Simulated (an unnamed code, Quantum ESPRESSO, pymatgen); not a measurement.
# CaIrO3: is the PBEsol cell converged?, part 2 of 2

A determination of CaIrO3 (doi:10.1107/S2056989015015649, 2015; from the Crystallography Open Database) has the symmetry Cmcm by its coordinates and, in the standard setting, a = 3.1466 Å, b = 9.8690 Å, c = 7.3019 Å, at 298 K. Of 2 other database entries left by a screen for date, conditions and known doubts (one for each paper, copies merged, outliers from papers on other subjects dropped), 2 agree within 0.3 % on the edges; their volumes differ by less than 0.1 %. An edge of 3.1466 Å at 298 K is reported in pmc:4555384. The paper may order the axes otherwise. The database also has entries of this formula in Cmc2_1, which weren't examined. The calculations give a static lattice, without the thermal and zero-point expansion that the measured cell holds, so a cell somewhat smaller than measured can be the better one. Before PBEsol is judged against this, how far do numerical settings and the program move its result?

Plane-wave DFT relaxations.

So far. Step 4 (PBEsol, k-mesh 7×7×3): PBEsol, k-mesh 7×7×3: volume error -1.9 %, against -1.9 % for PBEsol; the edges move by 0.21 % at most.

### Step 5. PBEsol, cutoff 600 eV

Level of this step: DFT, PBEsol, plane waves, PAW files of the set soft_1, scalar-relativistic, no spin, cell and ions relaxed at zero pressure, no thermal or zero-point expansion; PAW set soft_1 (unnamed code).

This run takes the base input with another plane-wave cutoff. Stress converges more slowly with the basis than energy does, so cells feel a low cutoff first.

Contents of input.yaml:

```yaml
crystal:
  lattice:
    - [1.5733, -4.9345, 0.0]
    - [1.5733, 4.9345, 0.0]
    - [0.0, 0.0, 7.3019]
  atoms:
    - { symbol: Ca, position: [0.2498, 0.7502, 0.25] }
    - { symbol: Ca, position: [0.7502, 0.2498, 0.75] }
    - { symbol: Ir, position: [0.0, 0.0, 0.0] }
    - { symbol: Ir, position: [0.0, 0.0, 0.5] }
    - { symbol: O, position: [0.9244, 0.0756, 0.25] }
    - { symbol: O, position: [0.0756, 0.9244, 0.75] }
    - { symbol: O, position: [0.6276, 0.3724, 0.4495] }
    - { symbol: O, position: [0.3724, 0.6276, 0.9495] }
    - { symbol: O, position: [0.3724, 0.6276, 0.5505] }
    - { symbol: O, position: [0.6276, 0.3724, 0.0505] }
kpoints:
  mp_grid: { grid: [9, 9, 4] }
scf:
  occupations: { method: fermi_dirac, width: 0.05 }
hamiltonian:
  xc: pbesol
  pseudopotentials: { kind: paw, paw: { folder: soft_1 }, xc_functional: pbe }
relax:
  f_tol: 0.01
  max_steps: 60
  cell: { stress_tol: 0.02 }
output:
  forces: true
  stress: true
basis:
  ecutwfc: 600
```

Started as:

```bash
$ dft run input.yaml --threads 8 --pin off --max-ram 16384MiB --backend cpu --events-out ev --progress --plain --runs-dir out
```

Numbers of over 12 decimals in the logs are rounded to 6 here.

Output:

```text
[...]
Crystal: 10 atoms, lattice volume = 113.376 Å³
Basis set: ecut = 600 eV, 3801 PW (Γ), exchange–correlation on 90×90×120 points (8 copies of the dense FFT grid, shifted against one another)
Bands: 55, of which v1, the nominal top of the filled ones, is band 45 counted from 1 (44 counted from 0)
Symmetry: 8 space group operations
[...]
k-points: 75 of 324
[...]
- { symbol: Ir, position: [0, 0, 0] }
    - { symbol: Ir, position: [0, 0, 0.500000] }
    - { symbol: O, position: [0.923519, 0.076481, 0.250000] }
    - { symbol: O, position: [0.076481, 0.923519, 0.750000] }
    - { symbol: O, position: [0.626387, 0.373613, 0.450989] }
    - { symbol: O, position: [0.373613, 0.626387, 0.950989] }
    - { symbol: O, position: [0.373613, 0.626387, 0.549011] }
    - { symbol: O, position: [0.626387, 0.373613, 0.049011] }
[key lines of the parts left out:]
SCF converged after 9 iterations
Free energy (F): -30555.869724 eV
Fermi energy:    13.056856 eV
P = ⅓ Tr σ = -0.0030 GPa (-0.030 kbar)
```

Wall time 34 s (8 threads of Arm Neoverse V1, shared host); peak memory 1.1 GiB.

Conventional cell: a = 3.1729 Å (+0.84 %), b = 9.6746 Å (-1.97 %), c = 7.2457 Å (-0.77 %); volume 11.121 Å³ an atom.

PBEsol, cutoff 600 eV: volume error -1.9 %, against -1.9 % for PBEsol; the edges move by 0.01 % at most.

### Step 6. PBEsol, k-mesh 12×12×5

This run takes the base input with another k-mesh, to see whether the cell has converged in Brillouin-zone sampling.

Edit input.yaml of step 5 so:

```diff
@@ -17,3 +17,3 @@
 kpoints:
-  mp_grid: { grid: [9, 9, 4] }
+  mp_grid: { grid: [12, 12, 5] }
 scf:
@@ -30,3 +30 @@
   stress: true
-basis:
-  ecutwfc: 600
```

Output:

```text
[...]
Crystal: 10 atoms, lattice volume = 113.376 Å³
Basis set: ecut = 420 eV, 2201 PW (Γ), exchange–correlation on 72×72×100 points (8 copies of the dense FFT grid, shifted against one another)
Bands: 55, of which v1, the nominal top of the filled ones, is band 45 counted from 1 (44 counted from 0)
Symmetry: 8 space group operations
[...]
k-points: 129 of 720
[...]
- { symbol: Ca, position: [0.752110, 0.247890, 0.75] }
    - { symbol: Ir, position: [0, 0, 0.0] }
    - { symbol: Ir, position: [0, 0, 0.5] }
    - { symbol: O, position: [0.923668, 0.076332, 0.25] }
    - { symbol: O, position: [0.076332, 0.923668, 0.75] }
    - { symbol: O, position: [0.626456, 0.373544, 0.450987] }
    - { symbol: O, position: [0.373544, 0.626456, 0.950987] }
    - { symbol: O, position: [0.373544, 0.626456, 0.549013] }
    - { symbol: O, position: [0.626456, 0.373544, 0.049013] }
[key lines of the parts left out:]
SCF converged after 9 iterations
Free energy (F): -30555.849006 eV
Fermi energy:    13.057994 eV
P = ⅓ Tr σ = -0.0026 GPa (-0.026 kbar)
```

It took 52 s on 8 threads; peak memory 0.99 GiB; 6.6 min of CPU time.

Conventional cell: a = 3.1721 Å (+0.81 %), b = 9.6784 Å (-1.93 %), c = 7.2435 Å (-0.80 %); volume 11.119 Å³ an atom.

PBEsol, k-mesh 12×12×5: volume error -1.9 %, against -1.9 % for PBEsol; the edges move by 0.03 % at most.

### Step 7. PBEsol (QE, GBRV)

Another program, Quantum ESPRESSO, with other potentials tests how much of the PBEsol result belongs to the implementation.

Contents of pw.in:

```
&control
  calculation = 'vc-relax'
  pseudo_dir = './'
  outdir = './tmp'
  disk_io = 'none'
  tstress = .true.
  tprnfor = .true.
  forc_conv_thr = 3.89e-04
  etot_conv_thr = 1.0e-4
  nstep = 60
/
&system
  ibrav = 0
  nat = 10
  ntyp = 3
  ecutwfc = 40
  ecutrho = 240
  occupations = 'smearing'
  smearing = 'fd'
  degauss = 0.00367
/
&electrons
  conv_thr = 5.0e-08
  mixing_beta = 0.4
  electron_maxstep = 120
/
&ions
/
&cell
  press_conv_thr = 0.15
/
ATOMIC_SPECIES
  Ca 40.078 ca_pbesol_v1.uspp.F.UPF
  Ir 192.217 ir_pbesol_v1.2.uspp.F.UPF
  O 15.999 o_pbesol_v1.2.uspp.F.UPF
CELL_PARAMETERS angstrom
  1.57330000 -4.93450000 0.00000000
  1.57330000 4.93450000 0.00000000
  0.00000000 0.00000000 7.30190000
ATOMIC_POSITIONS crystal
  Ca 0.24980000 0.75020000 0.25000000
  Ca 0.75020000 0.24980000 0.75000000
  Ir 0.00000000 0.00000000 0.00000000
  Ir 0.00000000 0.00000000 0.50000000
  O 0.92440000 0.07560000 0.25000000
  O 0.07560000 0.92440000 0.75000000
  O 0.62760000 0.37240000 0.44950000
  O 0.37240000 0.62760000 0.94950000
  O 0.37240000 0.62760000 0.55050000
  O 0.62760000 0.37240000 0.05050000
K_POINTS automatic
  9 9 4 0 0 0
```

Started as:

```bash
$ OMP_NUM_THREADS=1 mpirun -n 8 pw.x -nk 8 -in pw.in > pw.x.log
```

Output:

```text
Program PWSCF v.7.5 starts

     This program is part of the open-source Quantum ESPRESSO suite
     for quantum simulation of materials; please cite
         "P. Giannozzi et al., J. Phys.:Condens. Matter 21 395502 (2009);
         "P. Giannozzi et al., J. Phys.:Condens. Matter 29 465901 (2017);
         "P. Giannozzi et al., J. Chem. Phys. 152 154105 (2020);
          URL
     in publications or presentations arising from this work. More details at

[...]
0.00000000  -0.00000811   0.00000000            0.00       -1.19        0.00
   0.00000000   0.00000000  -0.00000424            0.00        0.00       -0.62

     Message from routine punch:
     Nothing written, as per user request (disk_io='none')

     [... timings left out ...]
=------------------------------------------------------------------------------=
   JOB DONE.
=------------------------------------------------------------------------------=
[key lines of the parts left out:]
!    total energy              =    -706.79491622 Ry
the Fermi energy is    12.8364 ev
convergence has been achieved in  13 iterations
```

Conventional cell: a = 3.1722 Å (+0.81 %), b = 9.6796 Å (-1.92 %), c = 7.2519 Å (-0.68 %); volume 11.134 Å³ an atom.

PBEsol (QE, GBRV): volume error -1.8 %, against -1.9 % for PBEsol; the edges move by 0.09 % at most.

### Step 8. All runs together

| run | Δa (%) | Δb (%) | Δc (%) | ΔV (%) | largest atom shift from the start (Å) | wall time |
| --- | --- | --- | --- | --- | --- | --- |
| PBEsol | +0.84 | -1.96 | -0.78 | -1.9 | 0.018 | 33 s |
| PBEsol, k-mesh 4×4×2 | +0.86 | -2.06 | -0.68 | -1.9 | 0.021 | 7.6 s |
| PBEsol, k-mesh 7×7×3 | +0.94 | -2.17 | -0.63 | -1.9 | 0.021 | 15 s |
| PBEsol, cutoff 600 eV | +0.84 | -1.97 | -0.77 | -1.9 | 0.018 | 34 s |
| PBEsol, k-mesh 12×12×5 | +0.81 | -1.93 | -0.80 | -1.9 | 0.018 | 52 s |
| PBEsol (QE, GBRV) | +0.81 | -1.92 | -0.68 | -1.8 | 0.019 | – |

Shifts are changes of fractional coordinates times the final cell. The unnamed code times are on 8 threads of Arm Neoverse V1, shared host.

### Step 9. Outcome

| Item | Value |
| --- | --- |
| measured volume | 11.338 Å³ an atom |
| PBEsol, base settings | 11.121 Å³ an atom (-1.9 %) |
| range over the runs of the table | -1.9 to -1.8 % |

What this shows: Among the runs of the table, settings and programs move the PBEsol volume by 0.1 points at most (PBEsol (QE, GBRV)) and single edges by 0.21 %, against a volume error of -1.9 % in the base run. A denser mesh and a higher cutoff move no edge by more than 0.04 %. Across programs and their potentials the volume differs by +0.1 points (PBEsol (QE, GBRV)); their own cutoffs and meshes weren't tested, so this compares set-ups and not programs. Thermal and zero-point motion add to the measured volume, from a few tenths of a percent in stiff or open networks to a few percent in soft salts, soft metals and crystals of the lightest elements. A static lattice lacks it, so the fair target lies below the measured volume, by an amount that wasn't calculated. The base run ends metallic, which semilocal functionals often give for oxides and halides that have a gap; the true state of CaIrO3 wasn't checked here. No run shown here has spin-orbit coupling, which can matter for elements this heavy. The series held 16 more runs that this account leaves out, of which 6 used unsound settings on purpose. Their results may lie outside the ranges given here.

[Logs are printed without paths, hosts, clocks, repeated set-up lines and the standing remarks that a program may print on its own settings, such as how far it seeks lower states.]

[Hosts, paths, dates, database ids (printed as entryN), source tags and the programs' standing remarks are cut or masked in the printed files.]

[Quantum ESPRESSO's closing line is left out.]
